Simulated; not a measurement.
# The substitutional impurity Ga_Al in AlN (P6_3mc) at charge −1, part 2 of 2

One charge state (−1) of a substitutional impurity in AlN (P6_3mc), run in a cell of 72 host atoms with 1 Al taken out and 1 Ga put in.

Plane-wave PAW DFT, r2SCAN and HSE06; relaxation and single points of a defect supercell at fixed charge in a uniform background.

So far: Set-up; Relaxing the atoms, r2SCAN.

### Step 3. Geometry, HSE06

Level of this step: plane-wave PAW DFT, HSE06; relaxation of all atoms of a supercell at fixed charge in a uniform background; PAW set soft_1.

A change of functional changes the forces, most of all where a carrier localises, so the structure is relaxed again under HSE06.

Input file qm1_M1.hrelax/input.yaml:

```yaml
crystal:
  checkpoint: "../qm1_M1.relax.run"
  host: checkpoint
total_charge: -1
basis:
  ecutwfc: 420
  xc_grid: 2
hamiltonian:
  xc: hse06
  pseudopotentials: { kind: paw, paw: { folder: soft_1 } }
kpoints:
  mp_grid: { grid: [1, 1, 1], shift: [0.25, 0.25, 0.25] }
magnetization:
  spin_polarized: true
  initial_magnetization: 1
  spin_locking: { lock_magnetization: hard }
scf:
  occupations: { method: fixed }
  max_iter: 60
output:
  forces: true
  charged_corrections:
    epsilon: [4.49, 4.49, 4.72]
    static_epsilon: [8.15, 8.15, 9.65]
    defect_position: [0.444444, 0.555556, 0.499602]
relax:
  f_tol: 0.03
  max_steps: 40
  escape_saddle: false
checkpoint:
  write: "../qm1_M1.hrelax.run"
  compress: false
  write_wavefunctions: true
  write_every: 100000
```

Command:

```
$ dft run input.yaml --threads 8 --pin off --max-ram 18841MiB --backend cpu --events-out ev --progress --plain --runs-dir out
```

Numbers of over 12 decimals in the logs are rounded to 6 here.

What it wrote:

```text
[...]
Warning: kpoints.mp_grid.shift: disabling space-group detection — at a shift other than 0 and half a step a hybrid functional's run that is held to the crystal's symmetry can end above its lowest state, and by default nothing tells of it, so the full k-mesh [...]
crystal.checkpoint: the structure is that of <dir>, a `relax` run, at its step 6: its result, under r2scan at a charge of -1 e; 72 atoms read, 0 with a starting moment; this deck's functional is hse06; no density is read with it (checkpoint.read); [...]
exact exchange: scf.exx.singularity resolves to wigner_seitz, which cuts the screened interaction at the faces of the exchange supercell's Wigner-Seitz cell, so that each pair interacts once, at the shortest of its separations (the periodic images that this [...]
[...]
davidson cushion auto → on  (no smearing: the cushion is to keep the highest requested band from converging to the state above it; pin scf.eigensolver.cushion to override)
Crystal: 72 atoms, lattice volume = 748.907 Å³
Basis set: ecut = 420 eV, 14685 PW (Γ), exchange–correlation on 128×128×144 points (8 copies of the dense FFT grid, shifted against one another)
Bands: 222, of which v1, the nominal top of the filled ones, is band 150 counted from 1 (149 counted from 0)
Symmetry: 1 space group operations
k-points: 1
[...]
Starting moments: Σ|m| = 1 μB on 72 of 72 sites
[...]
SCF iter  13: F=-36505.087990 eV  HF=-36505.087990 eV  |F-HF|=4.66e-10  |Δ(HF+E_count)|=   1.13e-7  Δρ=1.30e-6 (↑1.19e-6 ↓1.30e-6)  dr2=2.37e-8  dr2_m=6.58e-9  M=1.000 μB ∫|m|=1.053 μB  ethr=6.36e-11  ⟨swp⟩=4.0  Hψ=1386  notcnv=0
SCF 1 converged in 13 iterations: F = -36505.087990 eV  dr2 = 2.37e-8
[...]
Starting moments: Σ|m| = 1 μB on 72 of 72 sites; this step starts from the density that it was given
[...]
Exchange kernel: α = 0.2500, screened, ω = 0.2079 Å⁻¹, Wigner–Seitz truncation, v(0) = 858.6100 eV·Å³, q-mesh 1×1×1, nearest image of the exchange supercell L = 9.32 Å, pair-density grid 45×45×48, without the augmentation charges, whose exchange is taken in [...]
Frozen-core exchange: fock
[...]
SCF iter   6: F=-36522.139354 eV  HF=-36522.139358 eV  |F-HF|=3.53e-6  |Δ(HF+E_count)|=   3.69e-5  Δρ=2.23e-5 (↑2.23e-5 ↓2.02e-5)  dr2=7.64e-6  dr2_m=2.82e-7  M=1.000 μB ∫|m|=1.068 μB  ethr=3.47e-8  ⟨swp⟩=5.0  Hψ=1134  notcnv=0
SCF 2 stopped early in 6 iterations: F = -36522.139354 eV  dr2 = 7.64e-6
  Residual-converged pass: ⟨swp⟩=3.5  Hψ=1133  notcnv=0  max |occ|·‖R‖ = 5.5e-6 eV (tolerance 6.7e-6 eV)  dr2=7.81e-6  dr2_m=2.86e-7  dr2_onsite=9.69e-7  max |Δocc| = 0.0e0
hybrid outer 1: dexx = +1.135e-1 eV, tail = 7.55e-5 eV
SCF iter   1: F=—  HF=-36522.138621 eV  |F-HF|=—  |Δ(HF+E_count)|=         —  Δρ=1.61e-5 (↑1.41e-5 ↓1.61e-5)  dr2=6.22e-6  dr2_m=7.89e-8  M=1.000 μB ∫|m|=1.068 μB  β_m=0.30  ethr=1.26e-7  ⟨swp⟩=4.0  Hψ=1118  notcnv=0
[...]
SCF iter   4: F=-36522.138622 eV  HF=-36522.138622 eV  |F-HF|=3.17e-8  |Δ(HF+E_count)|=   2.29e-7  Δρ=2.96e-6 (↑2.96e-6 ↓2.25e-6)  dr2=9.29e-8  dr2_m=9.21e-9  M=1.000 μB ∫|m|=1.068 μB  ethr=2.16e-10  ⟨swp⟩=4.5  Hψ=1001  notcnv=0  defer=3
SCF 3 converged in 4 iterations: F = -36522.138622 eV  dr2 = 9.29e-8
[...]
hybrid outer 2: dexx = +1.277e-6 eV, tail = 2.42e-7 eV, Δε = 7.68e-4 eV (about 5.04e-5 eV left of the loop's levels), ΔF = 3.62e-3 eV/Å (tail 5.83e-4)
this state was not tested for a lower state beside it, because the functional holds exact exchange (a hybrid, or Hartree-Fock), whose exchange loop this test does not read (fock_operator); [...]
relax step   1: F+E_penalty+E_count = -36522.13862156 eV  Δ(F+E_penalty+E_count) = +0.000e0 eV  max|allowed force component| = 2.509e-2 eV/Å  Δτ_max = 0.0000 Å  (23 SCF iters, accepted)
hybrid SCF converged: 2 outer / 10 inner (+13 warm-up), last move |dexx| = 1.28e-6 eV, tail = 2.42e-7 eV
Magnetization: 1.0000 μB (150.0000 up, 149.0000 down)
Absolute magnetization: 1.0715 μB (∫|ρ↑−ρ↓|, with the PAW one-centre terms)
[...]
Per-site moments (μB) at R_I (Å): [(6.363972004914744e-5, 0.777091), (5.5163981395696615e-5, 0.778674), (-0.000357492, 0.778674), [... 69 left out ...]
Free energy (F): -36522.138622 eV
[...]
Internal energy: -36522.138622 eV  (E = F + TS)
E sigma→0 (E₀):  -36522.138622 eV
Fermi energy:    11.334040 (↑ 11.334040, ↓ 6.119738) eV
[...]
--- Forces (eV/Å), atoms counted from 1 ---
  atom   1  Al     0.00135730    -0.00034582    -0.00713494
  atom   2  Al    -0.01158063    -0.00691780    -0.00229622
  [... 6 atoms left out ...]
  atom   9  Al    -0.01370560    -0.00498840    -0.00828230
  [... 1 atom left out ...]
  atom  11  N      0.01094954     0.00999326     0.00257662
  [... 1 atom left out ...]
  atom  13  Al    -0.00440652     0.00359072    -0.00404417
  [... 19 atoms left out ...]
  atom  33  Al     0.00924565    -0.00661384    -0.00682450
  atom  34  Ga    -0.00580623    -0.00045571     0.00162425
  atom  35  N     -0.00696590    -0.00122779     0.01222599
  [... 1 atom left out ...]
  atom  37  Al    -0.00039923     0.00514225     0.00394651
  [... 2 atoms left out ...]
  atom  40  N      0.00449131    -0.00266800    -0.01114204
  [... 2 atoms left out ...]
  atom  43  N     -0.00311299    -0.00555227     0.00963810
  [... 1 atom left out ...]
  atom  45  Al    -0.00028089    -0.00267860     0.00609048
  [... 27 atoms left out ...]
  max |Σ_I F_I| component: 2.22e-4 eV/Å
[...]
--- Band table (eV) ---
[...]
guard bands above this table: 21 of the run's 222 bands. The solve was not asked for them (output.publish_guard_bands: true or output.eigenvalues: true publishes all)
--- Relaxed structure (1 steps of the walk, 1 accepted, 0 SCFs on fresh bases) ---
  F+E_penalty+E_count = -36522.13862156 eV   max|allowed force component| = 2.509e-2 eV/Å
  atoms:
    - { symbol: Al, position: [0.221229, 0.111319, 0.248577] }
    - { symbol: Al, position: [0.110730, 0.220422, 0.503249] }
    [... 6 atoms left out ...]
    - { symbol: Al, position: [0.220778, 0.443809, 0.250468] }
    [... 1 atom left out ...]
    - { symbol: N, position: [0.215861, 0.441414, 0.440532] }
    [... 1 atom left out ...]
    - { symbol: Al, position: [0.220272, 0.443483, 0.750881] }
    [... 19 atoms left out ...]
    - { symbol: Al, position: [0.555603, 0.444743, 0.247076] }
    - { symbol: Ga, position: [0.444335, 0.555724, 0.500815] }
    - { symbol: N, position: [0.558527, 0.443898, 0.435636] }
    [... 1 atom left out ...]
    - { symbol: Al, position: [0.555952, 0.444764, 0.749776] }
    [... 2 atoms left out ...]
    - { symbol: N, position: [0.444356, 0.555456, 0.696355] }
    [... 2 atoms left out ...]
    - { symbol: N, position: [0.558698, 0.782220, 0.435812] }
    [... 1 atom left out ...]
    - { symbol: Al, position: [0.556085, 0.778120, 0.749793] }
    [... 27 atoms left out ...]
```

The job ended after 3.3 min (8 threads of Arm Neoverse V2, shared host; peak memory 3.1 GiB; 24 min of CPU time).

Hardly anything moved in the relaxation; the energy changed by under 0.2 meV an atom.

The largest force component ends at 0.0251 eV/Å, within the tolerance of 0.03 eV/Å.

### Step 4. Single point

Exact exchange opens the gap and lessens the self-interaction that spreads bound carriers; this run is a single point that starts from the saved hybrid relaxation. This run also reports how far each state near the gap is spread, and the spin density at the nuclei.

Input file qm1_M1.hyb/input.yaml:

```yaml
crystal:
  checkpoint: "../qm1_M1.hrelax.run"
  host: checkpoint
total_charge: -1
basis:
  ecutwfc: 420
  xc_grid: 2
hamiltonian:
  xc: hse06
  pseudopotentials: { kind: paw, paw: { folder: soft_1 } }
kpoints:
  mp_grid: { grid: [1, 1, 1], shift: [0.25, 0.25, 0.25] }
magnetization:
  spin_polarized: true
  initial_magnetization: 1
  spin_locking: { lock_magnetization: hard }
scf:
  occupations: { method: fixed }
  max_iter: 60
output:
  forces: true
  charged_corrections:
    epsilon: [4.49, 4.49, 4.72]
    static_epsilon: [8.15, 8.15, 9.65]
    defect_position: [0.444444, 0.555556, 0.499602]
  eigenvalues: true
  eigenstates: { localisation: true }
  populations: true
  efg: {}
  write_density: true
  write_potential: true
  volumetric_format: npy
checkpoint:
  read: "../qm1_M1.hrelax.run"
  write: "../qm1_M1.hyb.run"
  compress: false
  write_wavefunctions: false
  write_every: 100000
```

What it wrote:

```text
[...]
Crystal: 72 atoms, lattice volume = 748.907 Å³
Basis set: ecut = 420 eV, 14685 PW (Γ), exchange–correlation on 128×128×144 points (8 copies of the dense FFT grid, shifted against one another)
Bands: 222, of which v1, the nominal top of the filled ones, is band 150 counted from 1 (149 counted from 0)
Symmetry: 1 space group operations
k-points: 1
[...]
Stability of the state it starts from, as read at its close in the collinear treatment: not read, because the functional holds exact exchange (a hybrid, or Hartree-Fock), whose exchange loop this test does not read (fock_operator); its run was given moments
[...]
Frozen-core exchange: fock
[...]
atom  45  Al V_zz =    +0.830397   η = 0.9479   by run symmetry: not_imposed
[...]
F Makov-Payne    = n/a  (the rows are of the electrons' constant alone; dft place-levels tells what screens the charge)
[...]
--- Band table (eV) ---
[...]
--- Löwdin populations: 72 sites ---
  site symbol       q [e]    m [muB]
     0     Al      1.8924     0.0006
     1     Al      1.9001     0.0023
  [... 6 atoms left out ...]
     8     Al      1.8906     0.0014
  [... 1 atom left out ...]
    10      N      5.9967     0.0007
  [... 1 atom left out ...]
    12     Al      1.8986     0.0014
  [... 19 atoms left out ...]
    32     Al      1.8915     0.0014
    33     Ga     12.1739     0.0009
    34      N      6.0043     0.0072
  [... 1 atom left out ...]
    36     Al      1.8934     0.0124
  [... 2 atoms left out ...]
    39      N      6.0052     0.0027
  [... 2 atoms left out ...]
    42      N      6.0032     0.0059
  [... 1 atom left out ...]
    44     Al      1.8938     0.0127
  [... 27 atoms left out ...]
  spilling = 0.008271 (of n_electrons = 299.000000)
[key lines of the parts left out:]
Magnetization: 1.0000 μB (150.0000 up, 149.0000 down)
Free energy (F): -36522.138622 eV
Fermi energy:    11.334006 (↑ 11.334006, ↓ 6.119786) eV
```

Run time: 2.3 min. Hardware: 8 threads; peak memory 3 GiB; 17 min of CPU time.

In the SCF lines HF is the Harris–Foulkes energy and dr2 the Hartree energy of the density residual, in eV; the loop may stop once dr2 is under the threshold and the program's other checks hold. Hψ counts applications of the Hamiltonian.

Under HSE06 at one point at (¼, ¼, ¼) the largest force component on this structure is 0.03 eV/Å.

States next to the filling edge at the first k-point, on the run's own zero (eigenstates.tsv). The participation number counts the atoms that a state is spread over, of 72; bands count from 0.

```csv
spin,band,energy (eV),occupation,participation,largest share on,share
down,143,5.766,1.00,34.9,N32,0.07
down,144,5.822,1.00,32.5,N48,0.07
down,145,5.949,1.00,39.9,N56,0.04
down,146,5.979,1.00,38.2,N16,0.06
down,147,6.029,1.00,26.2,N8,0.10
down,148,6.120,1.00,43.3,N8,0.04
down,149,12.930,0.00,64.7,Ga34,0.03
down,150,12.955,0.00,67.3,Al62,0.02
down,151,13.124,0.00,64.6,Ga34,0.03
down,152,13.241,0.00,67.9,Al65,0.02
down,153,13.294,0.00,66.0,Ga34,0.03
up,144,5.806,1.00,33.3,N48,0.06
up,145,5.933,1.00,39.7,N56,0.05
up,146,5.966,1.00,38.9,N16,0.05
up,147,6.012,1.00,27.4,N8,0.10
up,148,6.105,1.00,43.3,N8,0.04
up,149,11.334,1.00,11.6,Al29,0.15
up,150,12.920,0.00,65.9,Ga34,0.03
up,151,12.983,0.00,64.1,Al25,0.03
up,152,13.151,0.00,64.7,Ga34,0.03
up,153,13.256,0.00,66.0,Al57,0.03
up,154,13.289,0.00,66.3,Al9,0.03
```

Under HSE06 at one point at (¼, ¼, ¼), the highest filled state is spin up, spread over 12 of 72 atoms, and the lowest empty one, 1.59 eV above it, is spin up, spread over 66 of 72 atoms.

Löwdin populations of the atoms near the centre, and their excess over far atoms of the same element, which can also hold differences between inequivalent host sites (the log counts sites from 0):

```csv
atom,distance from the centre (Å),electrons,excess
Ga34,0.01,12.174,-
N35,1.93,6.004,-0.048
N11,1.94,5.997,-0.056
N43,1.94,6.003,-0.049
N40,1.96,6.005,-0.047
Al9,3.07,1.891,-0.022
Al37,3.07,1.893,-0.019
Al45,3.07,1.894,-0.019
```

The largest moments in the atoms' spheres: N48 0.04, N24 0.04, N32 0.04, N31 0.02, N7 0.02, N23 0.02 μB.

Isotropic hyperfine couplings from the contact spin densities (Fermi contact term with core polarisation, no dipolar part), the largest:

```csv
atom,isotope,distance from the centre (Å),contact spin density (e/Å³),A (MHz)
Al29,27Al,5.35,0.288,49.7
Al21,27Al,4.45,0.281,48.6
Al6,27Al,5.87,0.213,36.9
N48,14N,3.55,0.760,36.4
Al5,27Al,4.45,0.210,36.3
Al14,27Al,5.87,0.189,32.7
Al54,27Al,7.32,0.186,32.2
N32,14N,3.55,0.637,30.5
N24,14N,5.61,0.627,30.0
N7,14N,5.70,0.472,22.6
```

Spin density in the ac plane at fractional y = 0.556, through the centre, with atoms of Al and N and Ga within 0.45 Å of it.

Ten even steps from '0' (-0.44 × 1e-3 e/Å³) to '9' (6.03 × 1e-3 e/Å³), each cell a mean:
```
00011100000000000000000000
00000000000000000000000010
10000001000000000000000111
10000011100000000000000111
10000011110000000000001121
00111001110000000000001221
01331001100021000001011111
00100000000352000001021100
00000000000221000000000000
00000000000000000000000000
00000000000000000000000000
00000000000100000000000000
00000000000000000000000000
00000000000000000000000000
00110000000001111100000000
01111000000001111110000000
11111000000001111110000000
00100000000000011100000000
00100000000110000000000000
02793000000010000001000000
01562000000000000000000000
00000001110000000000000000
11001111110000000000000011
11111110000000000000000001
```
Columns run along a (9.3 Å), rows up along c (10.0 Å). Atoms in or near the plane, at fractional coordinates: Al at (0.11, 0.50), N at (0.11, 0.19), Al at (0.11, 0.00), N at (0.11, 0.69), Ga at (0.44, 0.50), N at (0.44, 0.19), Al at (0.44, 0.00), N at (0.44, 0.70), Al at (0.78, 0.50), N at (0.78, 0.19), Al at (0.78, 0.00), N at (0.78, 0.69).

Electrostatic potential energy in the ac plane at fractional y = 0.556, through the centre, with atoms of Al and N and Ga within 0.45 Å of it. With pseudopotentials it is smooth inside the atoms' cores, unlike the true potential.

Values in eV, 13 rows by 16 columns, each cell a mean:
```
  1   0  -1   3   9   5  -2   1  -1   8   8  -2   2  -3   6   9
  9   7   7  10  10  10   7   6   9  10  10   8   6   7  10  10
  8   9   9   7   2   6   9   8   8   3   4   9   9   9   5   2
  3 -24 -21   4   1   4 -16 -28  -3   1   2  -4 -27 -11   4   1
  7 -15 -13   8   9   9  -6 -17   4   9   9   1 -20  -5   9   9
  2  -1  -2   4  10   6   4   7   3   9   8   0  -1  -2   7  10
 -2   8   5   0   9   3  12  14   5   7   7  -3  11  -1   4   9
  6  -1   0   7  10   8   3   4   5  10   9   3  -2   1   9  10
  9  10  10   9   7   8  10  10  10   8   8  10  10  10   8   7
  5  -4  -2   5  -2   4   1  -5   5   0   1   5  -5   2   2  -1
  3 -30 -27   5   5   6 -20 -33  -3   5   6  -7 -34 -16   7   6
  8  -3  -2   8  10   9   1  -5   6  10  10   5  -6   2  10  10
 -2   4   2   0   9   3  -1   6  -3   8   7  -3   7  -2   5   9
```
Columns run along a (9.3 Å; values clipped at the 3rd and 97th percentile), rows up along c (10.0 Å). Atoms in or near the plane, at fractional coordinates: Al at (0.11, 0.50), N at (0.11, 0.19), Al at (0.11, 0.00), N at (0.11, 0.69), Ga at (0.44, 0.50), N at (0.44, 0.19), Al at (0.44, 0.00), N at (0.44, 0.70), Al at (0.78, 0.50), N at (0.78, 0.19), Al at (0.78, 0.00), N at (0.78, 0.69).

Valence density in the ac plane at fractional y = 0.556, through the centre, with atoms of Al and N and Ga within 0.45 Å of it. It is the smooth field of the valence electrons, not physical close to the nuclei.

Ten steps, logarithmic in the rise over the least value, from '0' (0 e/Å³) to '9' (32 e/Å³), each cell a mean:
```
10000111110000111110001111
10000111110000111110001111
00000011100000011100000111
00000000000000000000000000
00111000001110000001110000
12332100012332100112321100
13454210124543200134542100
13554210124553100134543100
12343100012332100023432000
01221000001221000011211000
00000000013552100000000000
10000011126994111100000111
10000111125873111110001111
10000111111221111110001111
00000011100000011100000111
00000000000000000000000000
00110000000110000000100000
12332100012322100112321100
13454210124543100124543100
13554210124553100134543100
12343100013442100023432000
01221000001221000012221000
00000000000000000000000000
10000011100000111100000111
```
Columns run along a (9.3 Å), rows up along c (10.0 Å). Atoms in or near the plane, at fractional coordinates: Al at (0.11, 0.50), N at (0.11, 0.19), Al at (0.11, 0.00), N at (0.11, 0.69), Ga at (0.44, 0.50), N at (0.44, 0.19), Al at (0.44, 0.00), N at (0.44, 0.70), Al at (0.78, 0.50), N at (0.78, 0.19), Al at (0.78, 0.00), N at (0.78, 0.69).

### Step 5. What came out

```json
{
 "charge": "−1",
 "total moment": "1.00 μB, locked in the input",
 "energy gained in the first finished relaxation of this state as set up": "2.46 eV, from the randomly displaced start",
 "largest displacement from the ideal sites (r2SCAN)": "0.15 Å",
 "neighbours of Ga34 (r2SCAN)": "N 1.94, N 1.94, N 1.94, N 1.95, Al 3.06, Al 3.06, Al 3.08, Al 3.08, Al 3.10, Al 3.10, Al 3.10, N 3.10, Al 3.10, Al 3.11 Å",
 "move of Ga34 off its site": "0.01 Å",
 "highest filled state at the first k-point": "spin up, spread over 12 of 72 atoms",
 "lowest empty state at the first k-point": "1.59 eV above it, spin up, spread over 66 of 72 atoms",
 "largest moment in an atom's sphere": "0.04 μB on N48, 3.6 Å from the centre; 2 others come within a tenth of that"
}
```

At charge −1 the cell relaxes by 2.46 eV from its start (a figure that depends in part on that start) in its first finished relaxation; after the last one (r2SCAN) atoms stand up to 0.15 Å from the ideal sites; at the first k-point the highest filled state is spread over 12 of 72 atoms and the lowest empty one lies 1.59 eV above it. The energy fell by 2.461 eV from the randomly displaced start; against the sites as typed, Al29 ends farthest off, by 0.15 Å, once the mean shift is taken out. The forces under HSE06 were under the tolerance (0.03 eV/Å) from the start, so no atom moved. Under HSE06 the spin or a carrier reads as spread out; as far as it is, those hyperfine couplings shrink as the cell grows and aren't those of a centre alone. Keep in mind: one k-point off the zone centre stands for the whole zone.

[Logs are printed without paths, hosts, clocks, repeated set-up lines and the standing remarks that a program may print on its own settings, such as how far it seeks lower states.]

[Hosts, paths, dates, database ids (printed as entryN), source tags and the programs' standing remarks are cut or masked in the printed files.]

[A defect's name tells the site on which it was built; relaxed atoms can leave that site.]

[For some hosts the program warned that the k-mesh of the response run may be too coarse for force constants and the static dielectric constant; such warnings are not shown here.]
